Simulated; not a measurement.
**Collinear magnetic orders of EuCd2Sb2**

Aim: find out whether EuCd2Sb2 carries moments, and which collinear order costs least.

Method: PBEsol with U = 6 eV on Eu f; plane-wave spin-polarised DFT, collinear, default PAW files, self-consistent single point.

**1. Set-up**

Symmetry: P-3m1, No. 164, trigonal system. Conventional cell: a = 4.744 Å, b = 4.744 Å, c = 7.705 Å, α = 90.00°, β = 90.00°, γ = 120.00°. Nearest to Eu lie 6 Sb at 3.33 Å. Cd has 4 Sb at 2.89 to 3.00 Å nearest. Sb has 4 Cd at 2.89 to 3.00 Å and 3 Eu at 3.33 Å nearest. Farther neighbours are not listed.

**2. Start 1: ferro +**

A self-consistent run from these starting moments shows which magnetic state they lead to.

All moments start parallel, the simplest order.

input.yaml

```yaml
crystal:
  lattice:
    - [4.7439215846, 0.0, 0.0]
    - [-2.3719607923, 4.1083566058, 0.0]
    - [0.0, 0.0, 7.70451817]
  atoms:
    - { symbol: Eu, position: [0.0, 0.0, 0.0], spin: 7.0 }
    - { symbol: Cd, position: [0.66666667, 0.33333333, 0.36530419] }
    - { symbol: Cd, position: [0.33333333, 0.66666667, 0.63469581] }
    - { symbol: Sb, position: [0.66666667, 0.33333333, 0.75441209] }
    - { symbol: Sb, position: [0.33333333, 0.66666667, 0.24558791] }
magnetization:
  spin_polarized: true
kpoints:
  mp_grid: { grid: [10, 10, 6] }
hamiltonian:
  xc: pbesol
  hubbard:
    sites: [{ species: Eu, l: f, u_eff: 6.0 }]
    projectors: ortho-atomic
scf:
  occupations: { method: fermi_dirac, width: 0.1 }
  lower_state_search: "off"
checkpoint:
  write: ground.run
  compress: false
  write_wavefunctions: false
  write_every: 100000
```

On the command line:

```sh
$ dft run input.yaml --threads 4 --pin off --max-ram 8192MiB --backend cpu --events-out ev --progress --plain --runs-dir out
```

Numbers of over 12 decimals in the logs are rounded to 6 here.

Log:

```text
Engine: dft, aarch64-unknown-linux-gnu
Pseudopotentials: kind: paw
Pseudopotential: Eu, paw, valence charge 17, recommended cutoff 420 eV (normal), Eu.paw
Pseudopotential: Cd, paw, valence charge 20, recommended cutoff 420 eV (normal), Cd.paw
Pseudopotential: Sb, paw, valence charge 15, recommended cutoff 420 eV (normal), Sb.paw
Functional definition: PBEsol
  exchange = pbesol_x
  correlation = pbesol_c
Crystal: 5 atoms, lattice volume = 150.159 Å³
Basis set: ecut = 420 eV, 2875 PW (Γ)
Bands: 57, of which v1, the nominal top of the filled ones, is band 44 counted from 1 (43 counted from 0)
Symmetry: 12 space group operations
Space group: P-3m1 (ITA 164), of the structure as read, at distance tolerance 5.3e-5 Å
Magnetic group: BNS 164.85 (UNI 1315), of the structure as read, at distance tolerance 5.3e-5 Å
k-points: 72 of 600
Non-local potential: Eu, projectors of the file, l = 0: 3, l = 1: 2, l = 2: 2, l = 3: 3
Non-local potential: Cd, projectors of the file, l = 0: 3, l = 1: 2, l = 2: 2, l = 3: 1
Non-local potential: Sb, projectors of the file, l = 0: 2, l = 1: 2, l = 2: 2, l = 3: 2
PAW form: soft (Blöchl's): semilocal exchange-correlation on the pseudo side does not see the compensation charge
PAW frozen core: Eu, regenerated for the run's functional, and the local potential with it (the file was generated under x = pbe(κ = 0.804, μ = 0.219515), c = pbe(β = 0.066725))
PAW frozen core: Cd, regenerated for the run's functional, and the local potential with it (the file was generated under x = pbe(κ = 0.804, μ = 0.219515), c = pbe(β = 0.066725))
PAW frozen core: Sb, regenerated for the run's functional, and the local potential with it (the file was generated under x = pbe(κ = 0.804, μ = 0.219515), c = pbe(β = 0.066725))
PAW one-centre angular grid: Eu, 590 points (default); XC on 64 Gauss nodes
PAW one-centre angular grid: Cd, 590 points (default); XC on 64 Gauss nodes
PAW one-centre angular grid: Sb, 590 points (default); XC on 64 Gauss nodes
Initial density: superposition of atomic densities (chi_scale 0.1, normalization cell)
Starting moments: Σ|m| = 7 μB on 1 of 5 sites
Initial wavefunctions: pseudopotential atomic-orbital guess
Functional: x = pbesol(κ = 0.804, μ = 0.123457), c = pbesol(β = 0.046)
SCF iter   1: F=—  HF=-37850.354507 eV  |F-HF|=—  |Δ(HF+E_count)|=         —  Δρ=1.71e-1 (↑1.71e-1 ↓1.27e-1)  dr2=8.03e0  dr2_m=3.01e1  M=7.031 μB ∫|m|=7.667 μB  β_m=1.00  ethr=3.10e-3  ⟨swp⟩=6.7  Hψ=29416  notcnv=0
preconditioner: auto → Kerker (q_TF=auto, 2.491 Å⁻¹)  [metal: Δε(μ)=0.044 eV  Ē_g=9.825 eV  σ=0.100 eV  W_gap=0.11  n_scr=36 (ndim 8)  ℏωp=20.6 eV  f_vac=0.035  D(μ)=0.36/eV (n_scr^D=0)]
spin=Collinear: Kerker preconditioning applied to the charge; magnetization (m = ρ↑ − ρ↓) channel mixes plain (no charge-response kernel on spin).
SCF iter   2: F=—  HF=-37842.330052 eV  |F-HF|=—  |Δ(HF+E_count)|=    8.02e0  Δρ=3.39e-2 (↑3.39e-2 ↓1.63e-2)  dr2=3.62e0  dr2_m=6.55e-1  M=7.003 μB ∫|m|=7.397 μB  β_m=1.00  ethr=3.10e-3  ⟨swp⟩=3.0  Hψ=19224  notcnv=0  defer=697
SCF iter   3: F=—  HF=-37845.763407 eV  |F-HF|=—  |Δ(HF+E_count)|=    3.43e0  Δρ=7.29e-3 (↑7.29e-3 ↓6.16e-3)  dr2=9.35e-1  dr2_m=5.22e-3  M=6.999 μB ∫|m|=7.269 μB  β_m=1.00  ethr=3.10e-3  ⟨swp⟩=3.9  Hψ=15872  notcnv=0  defer=699
SCF iter   4: F=—  HF=-37847.238149 eV  |F-HF|=—  |Δ(HF+E_count)|=    1.47e0  Δρ=6.30e-3 (↑6.30e-3 ↓3.89e-3)  dr2=1.20e-1  dr2_m=6.75e-3  M=6.994 μB ∫|m|=7.226 μB  β_m=0.30  ethr=1.07e-3  ⟨swp⟩=3.4  Hψ=16832  notcnv=0  defer=627
SCF iter   5: F=—  HF=-37849.613133 eV  |F-HF|=—  |Δ(HF+E_count)|=    2.37e0  Δρ=3.31e-3 (↑1.69e-3 ↓3.31e-3)  dr2=4.61e-2  dr2_m=2.42e-3  M=6.996 μB ∫|m|=7.220 μB  β_m=1.00  ethr=1.38e-4  ⟨swp⟩=2.2  Hψ=14416  notcnv=0  defer=642
SCF iter   6: F=—  HF=-37850.348939 eV  |F-HF|=—  |Δ(HF+E_count)|=   7.36e-1  Δρ=4.17e-3 (↑4.17e-3 ↓1.16e-3)  dr2=1.99e-2  dr2_m=8.11e-3  M=6.992 μB ∫|m|=7.196 μB  β_m=0.30  ethr=5.30e-5  ⟨swp⟩=2.7  Hψ=14558  notcnv=0  defer=642
SCF iter   7: F=—  HF=-37850.658566 eV  |F-HF|=—  |Δ(HF+E_count)|=   3.10e-1  Δρ=2.54e-3 (↑2.54e-3 ↓1.24e-3)  dr2=8.59e-3  dr2_m=4.01e-3  M=6.993 μB ∫|m|=7.197 μB  β_m=1.00  ethr=2.28e-5  ⟨swp⟩=2.0  Hψ=13127  notcnv=0  defer=641
SCF iter   8: F=—  HF=-37850.816219 eV  |F-HF|=—  |Δ(HF+E_count)|=   1.58e-1  Δρ=7.63e-4 (↑7.63e-4 ↓3.86e-4)  dr2=1.50e-3  dr2_m=1.54e-4  M=6.993 μB ∫|m|=7.198 μB  β_m=1.00  ethr=9.88e-6  ⟨swp⟩=2.2  Hψ=12843  notcnv=0  defer=641
SCF iter   9: F=—  HF=-37850.880052 eV  |F-HF|=—  |Δ(HF+E_count)|=   6.38e-2  Δρ=1.64e-3 (↑1.64e-3 ↓4.38e-4)  dr2=4.21e-3  dr2_m=5.97e-4  M=6.994 μB ∫|m|=7.202 μB  β_m=1.00  ethr=1.72e-6  ⟨swp⟩=2.8  Hψ=14315  notcnv=0  defer=642
SCF iter  10: F=—  HF=-37850.905579 eV  |F-HF|=—  |Δ(HF+E_count)|=   2.55e-2  Δρ=3.40e-4 (↑3.40e-4 ↓1.78e-4)  dr2=8.91e-5  dr2_m=7.05e-5  M=6.994 μB ∫|m|=7.196 μB  β_m=1.00  ethr=1.72e-6  ⟨swp⟩=2.0  Hψ=14153  notcnv=0  defer=642
SCF iter  11: F=—  HF=-37850.920898 eV  |F-HF|=—  |Δ(HF+E_count)|=   1.53e-2  Δρ=1.34e-4 (↑8.85e-5 ↓1.34e-4)  dr2=4.37e-5  dr2_m=3.56e-6  M=6.994 μB ∫|m|=7.197 μB  β_m=0.30  ethr=1.02e-7  ⟨swp⟩=2.5  Hψ=14491  notcnv=0  defer=642
Mixer restart at iter 11: flushing history
spin-set hold released at iteration 11 (site moments contracting): the magnetisation degrees of freedom join the quasi-Newton model from the next iteration; the mixer history was flushed
SCF iter  12: F=—  HF=-37850.927872 eV  |F-HF|=—  |Δ(HF+E_count)|=   6.97e-3  Δρ=1.48e-4 (↑7.80e-5 ↓1.48e-4)  dr2=3.80e-5  dr2_m=8.74e-6  M=6.994 μB ∫|m|=7.196 μB  β_m=0.65  ethr=5.03e-8  ⟨swp⟩=2.0  Hψ=12826  notcnv=0  defer=642
SCF iter  13: F=—  HF=-37850.934979 eV  |F-HF|=—  |Δ(HF+E_count)|=   7.11e-3  Δρ=2.75e-4 (↑2.75e-4 ↓7.44e-5)  dr2=5.25e-5  dr2_m=4.11e-5  M=6.994 μB ∫|m|=7.195 μB  β_m=0.62  ethr=4.37e-8  ⟨swp⟩=3.0  Hψ=15715  notcnv=0  defer=642
SCF iter  14: F=—  HF=-37850.934961 eV  |F-HF|=—  |Δ(HF+E_count)|=   1.75e-5  Δρ=5.43e-5 (↑5.43e-5 ↓4.93e-5)  dr2=3.37e-6  dr2_m=3.37e-6  M=6.994 μB ∫|m|=7.195 μB  β_m=0.74  ethr=4.37e-8  ⟨swp⟩=2.0  Hψ=11664  notcnv=0  defer=642
SCF iter  15: F=—  HF=-37850.934967 eV  |F-HF|=—  |Δ(HF+E_count)|=   6.04e-6  Δρ=2.47e-5 (↑2.47e-5 ↓1.28e-5)  dr2=1.98e-6  dr2_m=3.24e-7  M=6.994 μB ∫|m|=7.196 μB  β_m=0.87  ethr=3.88e-9  ⟨swp⟩=2.0  Hψ=12825  notcnv=0  defer=642
SCF iter  16: F=—  HF=-37850.934968 eV  |F-HF|=—  |Δ(HF+E_count)|=   8.14e-7  Δρ=5.99e-6 (↑5.66e-6 ↓5.99e-6)  dr2=6.06e-7  dr2_m=1.84e-9  M=6.994 μB ∫|m|=7.196 μB  β_m=0.94  ethr=2.27e-9  ⟨swp⟩=2.0  Hψ=10814  notcnv=0  defer=642
SCF iter  17: F=—  HF=-37850.934969 eV  |F-HF|=—  |Δ(HF+E_count)|=   3.91e-7  Δρ=4.07e-6 (↑4.07e-6 ↓4.07e-6)  dr2=1.96e-7  dr2_m=2.45e-10  M=6.994 μB ∫|m|=7.196 μB  β_m=0.89  ethr=6.97e-10  ⟨swp⟩=2.0  Hψ=11317  notcnv=0  defer=642
SCF iter  18: F=-37850.934969 eV  HF=-37850.934969 eV  |F-HF|=2.73e-8  |Δ(HF+E_count)|=   6.13e-8  Δρ=1.31e-6 (↑1.29e-6 ↓1.31e-6)  dr2=5.32e-8  dr2_m=2.10e-10  M=6.994 μB ∫|m|=7.196 μB  ethr=1.15e-10  ⟨swp⟩=13.4  Hψ=34642  notcnv=0
SCF 1 converged in 18 iterations: F = -37850.934969 eV  dr2 = 5.32e-8
  greatest PAW one-centre occupation: 1.000 electrons in one spin orbital (limit 2), on the Cd atom at site 2 (counted from 0), in its partial waves of l = 0
SCF converged after 18 iterations
Magnetization: 6.9939 μB (46.9969 up, 40.0031 down)
Absolute magnetization: 7.1974 μB (∫|ρ↑−ρ↓|, with the PAW one-centre terms)
Spin contamination: 0.0264 ħ² per cell (⟨S²⟩ above its minimum at these occupations)
Per-site moments (μB) at R_I (Å): [(6.950333, 1.373184), (-0.00727908, 1.192142), (-0.00727908, 1.192142), (-0.024017, 1.192142), (-0.024017, 1.192142)]
Free energy (F): -37850.934969 eV
Harris-Foulkes:  -37850.934969 eV  (|F-HF|=2.73e-8)
Internal energy: -37850.926548 eV  (E = F + TS)
E sigma→0 (E₀):  -37850.930758 eV
Entropy (-TS):   -0.008420 eV (-1.684 meV/atom)
Fermi energy:    10.313307 eV
--- Per-component energies (eV) ---
  E_band       = -1304.282876
  E_kinetic    = 1773.725122
  E_local      = -12729.852556  (includes V_loc(G=0)·N_el)
  E_nonlocal   = 1287.721024
  E_hartree    = 5761.053301
  E_xc         = -800.110699
  E_vxc        = -835.650372  (∫ρ·V_xc dr)
  E_hubbard    = 0.124803  (on-site DFT+U / exact-exchange correction)
  E_vhub       = -20.670907  (the Hubbard potential's part of the band-sum identity)
  E_paw        = -23321.149487  (= ΣΔE_a)
  E_vpaw       = -2301.664193  (= ΣTr[D̂ρ^β])
  E_aug_tail   = 0.000020  (compensation charges beyond the density's cutoff)
  E_ewald      = -9824.372541
  E_core_change = 1.934465  (= ΣΔE_core)
  E_smearing   = -0.008420  (= −TS)
  E_closure    = 0.000000  (closes the sum)
  Σ components = -37850.934969   (vs F -37850.934969, Δ=0.00e0)
Occupation matrices written to <dir>
```

Elapsed: 36 s, on 4 threads of Arm Neoverse V1, shared host; peak memory 1.4 GiB; 2.2 min of CPU time.

Reading the cycles: dr2 is the Hartree energy of the density residual (eV), the measure of convergence; HF is the Harris–Foulkes estimate of the energy, which meets the free energy F at convergence.

Site moment by atom:

| atom | site moment (μB) |
| --- | --- |
| Eu1 | 6.95 |
| Cd2 | -0.01 |
| Cd3 | -0.01 |
| Sb4 | -0.02 |
| Sb5 | -0.02 |

The run ends ferromagnetic, with moments up to 6.95 μB.

**3. Run 2 (antiferro q=(0,1/2,0) +−)**

Wavevectors q are in fractions of the reciprocal vectors of the first cell as typed.

Opposed moments come next; the k mesh has the same density, so that energies compare.

The cell is doubled to 10 atoms to hold this order.

input.yaml, the sections that differ from step 2:

```yaml
crystal:
  lattice:
    - [4.7439215846, 0.0, 0.0]
    - [-4.7439215846, 8.2167132116, 0.0]
    - [0.0, 0.0, 7.70451817]
  atoms:
    - { symbol: Eu, position: [0.0, 0.0, 0.0], spin: 7.0 }
    - { symbol: Eu, position: [0.0, 0.5, 0.0], spin: -7.0 }
    - { symbol: Cd, position: [0.66666667, 0.166666665, 0.36530419] }
    - { symbol: Cd, position: [0.66666667, 0.666666665, 0.36530419] }
    - { symbol: Cd, position: [0.33333333, 0.333333335, 0.63469581] }
    - { symbol: Cd, position: [0.33333333, 0.833333335, 0.63469581] }
    - { symbol: Sb, position: [0.66666667, 0.166666665, 0.75441209] }
    - { symbol: Sb, position: [0.66666667, 0.666666665, 0.75441209] }
    - { symbol: Sb, position: [0.33333333, 0.333333335, 0.24558791] }
    - { symbol: Sb, position: [0.33333333, 0.833333335, 0.24558791] }
kpoints:
  mp_grid: { grid: [10, 5, 6] }
output:
  write_density: true
  write_potential: true
  elf: true
  volumetric_format: npy
# magnetization, hamiltonian, scf, checkpoint: as in step 2
```

Log:

```text
[...]
Crystal: 10 atoms, lattice volume = 300.318 Å³
Basis set: ecut = 420 eV, 5813 PW (Γ)
Bands: 113, of which v1, the nominal top of the filled ones, is band 87 counted from 1 (86 counted from 0)
Symmetry: 4 space group operations
[...]
k-points: 96 of 300
[...]
Starting moments: Σ|m| = 14 μB on 2 of 10 sites
Starting magnetic order: antiferromagnet; a translation exchanges its spin sublattices: spin-degenerate at every k-point
[...]
SCF iter   1: F=—  HF=-75700.820688 eV  |F-HF|=—  |Δ(HF+E_count)|=         —  Δρ=1.50e-1 (↑1.50e-1 ↓1.50e-1)  dr2=1.62e1  dr2_m=6.01e1  M=0.000 μB ∫|m|=15.145 μB  β_m=1.00  ethr=3.10e-3  ⟨swp⟩=6.0  Hψ=38310  notcnv=0  defer=15
[...]
SCF iter   2: F=—  HF=-75684.635440 eV  |F-HF|=—  |Δ(HF+E_count)|=    1.62e1  Δρ=2.65e-2 (↑2.65e-2 ↓2.65e-2)  dr2=7.23e0  dr2_m=1.30e0  M=0.000 μB ∫|m|=14.715 μB  β_m=1.00  ethr=3.10e-3  ⟨swp⟩=3.0  Hψ=28874  notcnv=0  defer=1066
[...]
spin=Collinear: Resta preconditioning applied to the charge; magnetization (m = ρ↑ − ρ↓) channel mixes plain (no charge-response kernel on spin).
SCF iter   3: F=—  HF=-75691.418603 eV  |F-HF|=—  |Δ(HF+E_count)|=    6.78e0  Δρ=6.43e-3 (↑6.43e-3 ↓6.43e-3)  dr2=1.23e0  dr2_m=9.82e-3  M=0.000 μB ∫|m|=14.481 μB  β_m=1.00  ethr=3.10e-3  ⟨swp⟩=3.1  Hψ=21382  notcnv=0  defer=1049
[...]
SCF iter  10: F=—  HF=-75701.812376 eV  |F-HF|=—  |Δ(HF+E_count)|=   6.19e-2  Δρ=3.65e-4 (↑3.65e-4 ↓3.65e-4)  dr2=2.95e-4  dr2_m=2.82e-4  M=0.000 μB ∫|m|=14.344 μB  β_m=0.30  ethr=2.79e-7  ⟨swp⟩=3.0  Hψ=21491  notcnv=0  defer=1093
[...]
spin-set hold released at iteration 10 (settled: charge residual and site-moment steps within their bounds): the magnetisation degrees of freedom join the quasi-Newton model from the next iteration; the mixer history was flushed
SCF iter  11: F=—  HF=-75701.840380 eV  |F-HF|=—  |Δ(HF+E_count)|=   2.80e-2  Δρ=1.96e-4 (↑1.96e-4 ↓1.96e-4)  dr2=2.66e-5  dr2_m=9.98e-5  M=0.000 μB ∫|m|=14.345 μB  β_m=0.65  ethr=1.70e-7  ⟨swp⟩=2.3  Hψ=17242  notcnv=0  defer=1093
[...]
SCF iter  15: F=-75701.869602 eV  HF=-75701.869602 eV  |F-HF|=4.43e-8  |Δ(HF+E_count)|=   1.05e-6  Δρ=1.57e-6 (↑1.57e-6 ↓1.57e-6)  dr2=3.40e-8  dr2_m=2.23e-9  M=0.000 μB ∫|m|=14.342 μB  ethr=5.75e-11  ⟨swp⟩=14.6  Hψ=63888  notcnv=0
SCF 1 converged in 15 iterations: F = -75701.869602 eV  dr2 = 3.40e-8
[...]
SCF converged after 15 iterations
Magnetization: 0.0000 μB (87.0000 up, 87.0000 down)
Absolute magnetization: 14.3460 μB (∫|ρ↑−ρ↓|, with the PAW one-centre terms)
[...]
Per-site moments (μB) at R_I (Å): [(6.955579, 1.373184), (-6.955579, 1.373184), (0.00293547, 1.192142), (-0.00293547, 1.192142), (-0.00293547, 1.192142), (0.00293547, 1.192142), (-0.00204902, 1.192142), (0.00204902, 1.192142), (0.00204902, 1.192142), (-0.00204902, 1.192142)]
Free energy (F): -75701.869602 eV
[...]
Internal energy: -75701.853049 eV  (E = F + TS)
E sigma→0 (E₀):  -75701.861326 eV
Entropy (-TS):   -0.016553 eV (-1.655 meV/atom)
Fermi energy:    10.312048 eV
[...]
--- Band table (eV; the first three rows and the last of 192) ---
  k-point 0 ↑: bands = [... 83 lower, 8.8399, 9.9883, 10.3148, 10.3163, 10.5383, 10.5472, 10.7444, 12.0030, ... 22 higher]
  k-point 1 ↑: bands = [... 83 lower, 8.9509, 9.5504, 10.1626, 10.1640, 10.1784, 10.6506, 11.3627, 11.9420, ... 22 higher]
  k-point 2 ↑: bands = [... 83 lower, 9.0597, 9.1465, 9.8448, 9.8458, 10.1734, 10.9196, 11.5077, 11.5463, ... 22 higher]
  k-point 95 ↓: bands = [... 83 lower, 8.3925, 8.4354, 8.7270, 8.7422, 11.9502, 12.1159, 12.1312, 12.2478, ... 22 higher]
Occupation matrices written to <dir>
```

Wall time 1.7 min (4 threads); peak memory 4.6 GiB.

Site moment by atom:

| atom | site moment (μB) |
| --- | --- |
| Eu1 | 6.96 |
| Eu2 | -6.96 |
| Cd3 | 0.00 |
| Cd4 | 0.00 |
| Cd5 | 0.00 |
| Cd6 | 0.00 |
| Sb7 | 0.00 |
| Sb8 | 0.00 |
| Sb9 | 0.00 |
| Sb10 | 0.00 |

The run ends antiferromagnetic, with moments up to 6.96 μB.

**4. Energies of the orders**

Lowest of the starts tried; no proof of the ground state. Ranking, by row:

| typed order | final state | order kept | energy over the lowest (meV an atom) | energy (meV a magnetic atom) | largest moment (μB) | net moment (μB a cell) | atoms |
| --- | --- | --- | --- | --- | --- | --- | --- |
| ferro + | ferromagnetic | yes | 0 | 0 | 6.95 | 6.994 | 5 |
| antiferro q=(0,1/2,0) +- | antiferromagnetic | yes | 0.033 | 0.167 | 6.956 | 0 | 10 |

**5. Outcome**

```yaml
lowest_state_found: ferromagnetic (typed ferro +)
largest_site_moment_in_that_state: 6.95 μB
net_moment_a_cell_in_that_state: 6.99 μB
next_state: antiferromagnetic, 0.167 meV a magnetic atom higher
```

What this shows: Of the runs that finished, the ferromagnetic state from the start «ferro +» lies lowest, with moments up to 6.95 μB, 0.17 meV a magnetic atom below the next, an antiferromagnetic state. The two lowest states lie so close that the mesh, the functional or spin–orbit coupling could swap them. The moments on Eu change by no more than 1 % between the orders, so they keep their size. These are free energies at a smearing of 0.1 eV; extrapolated to zero width the step to the next state is 0.0955 meV a magnetic atom.

What this leaves open: Only free energies at a smearing of 0.1 eV are compared; with states at the Fermi level the differences shift at zero width. Only 2 distinct collinear end states were compared; further patterns, canted and longer-period orders are not in the ranking. The cell is a computed entry of a database, at its computed volume; whether it is the phase that this substance takes at low temperature was not checked, so the results belong to this structure alone. The program's own search for lower states was off in the run that this rests on. The 4f shell is half filled, so it carries no orbital moment to first order.

[Logs and program files are shortened in this print: banners, set-up blocks, solver, clock and traceback lines can be left out without a mark of their own.]

[Logs are printed without paths, hosts, clocks, repeated set-up lines and the standing remarks that a program may print on its own settings, such as how far it seeks lower states.]

[Hosts, paths, dates, database ids (printed as entryN), source tags and the programs' standing remarks are cut or masked in the printed files.]

[Where a cell is said to come from a database of computed structures, the database is the Materials Project.]
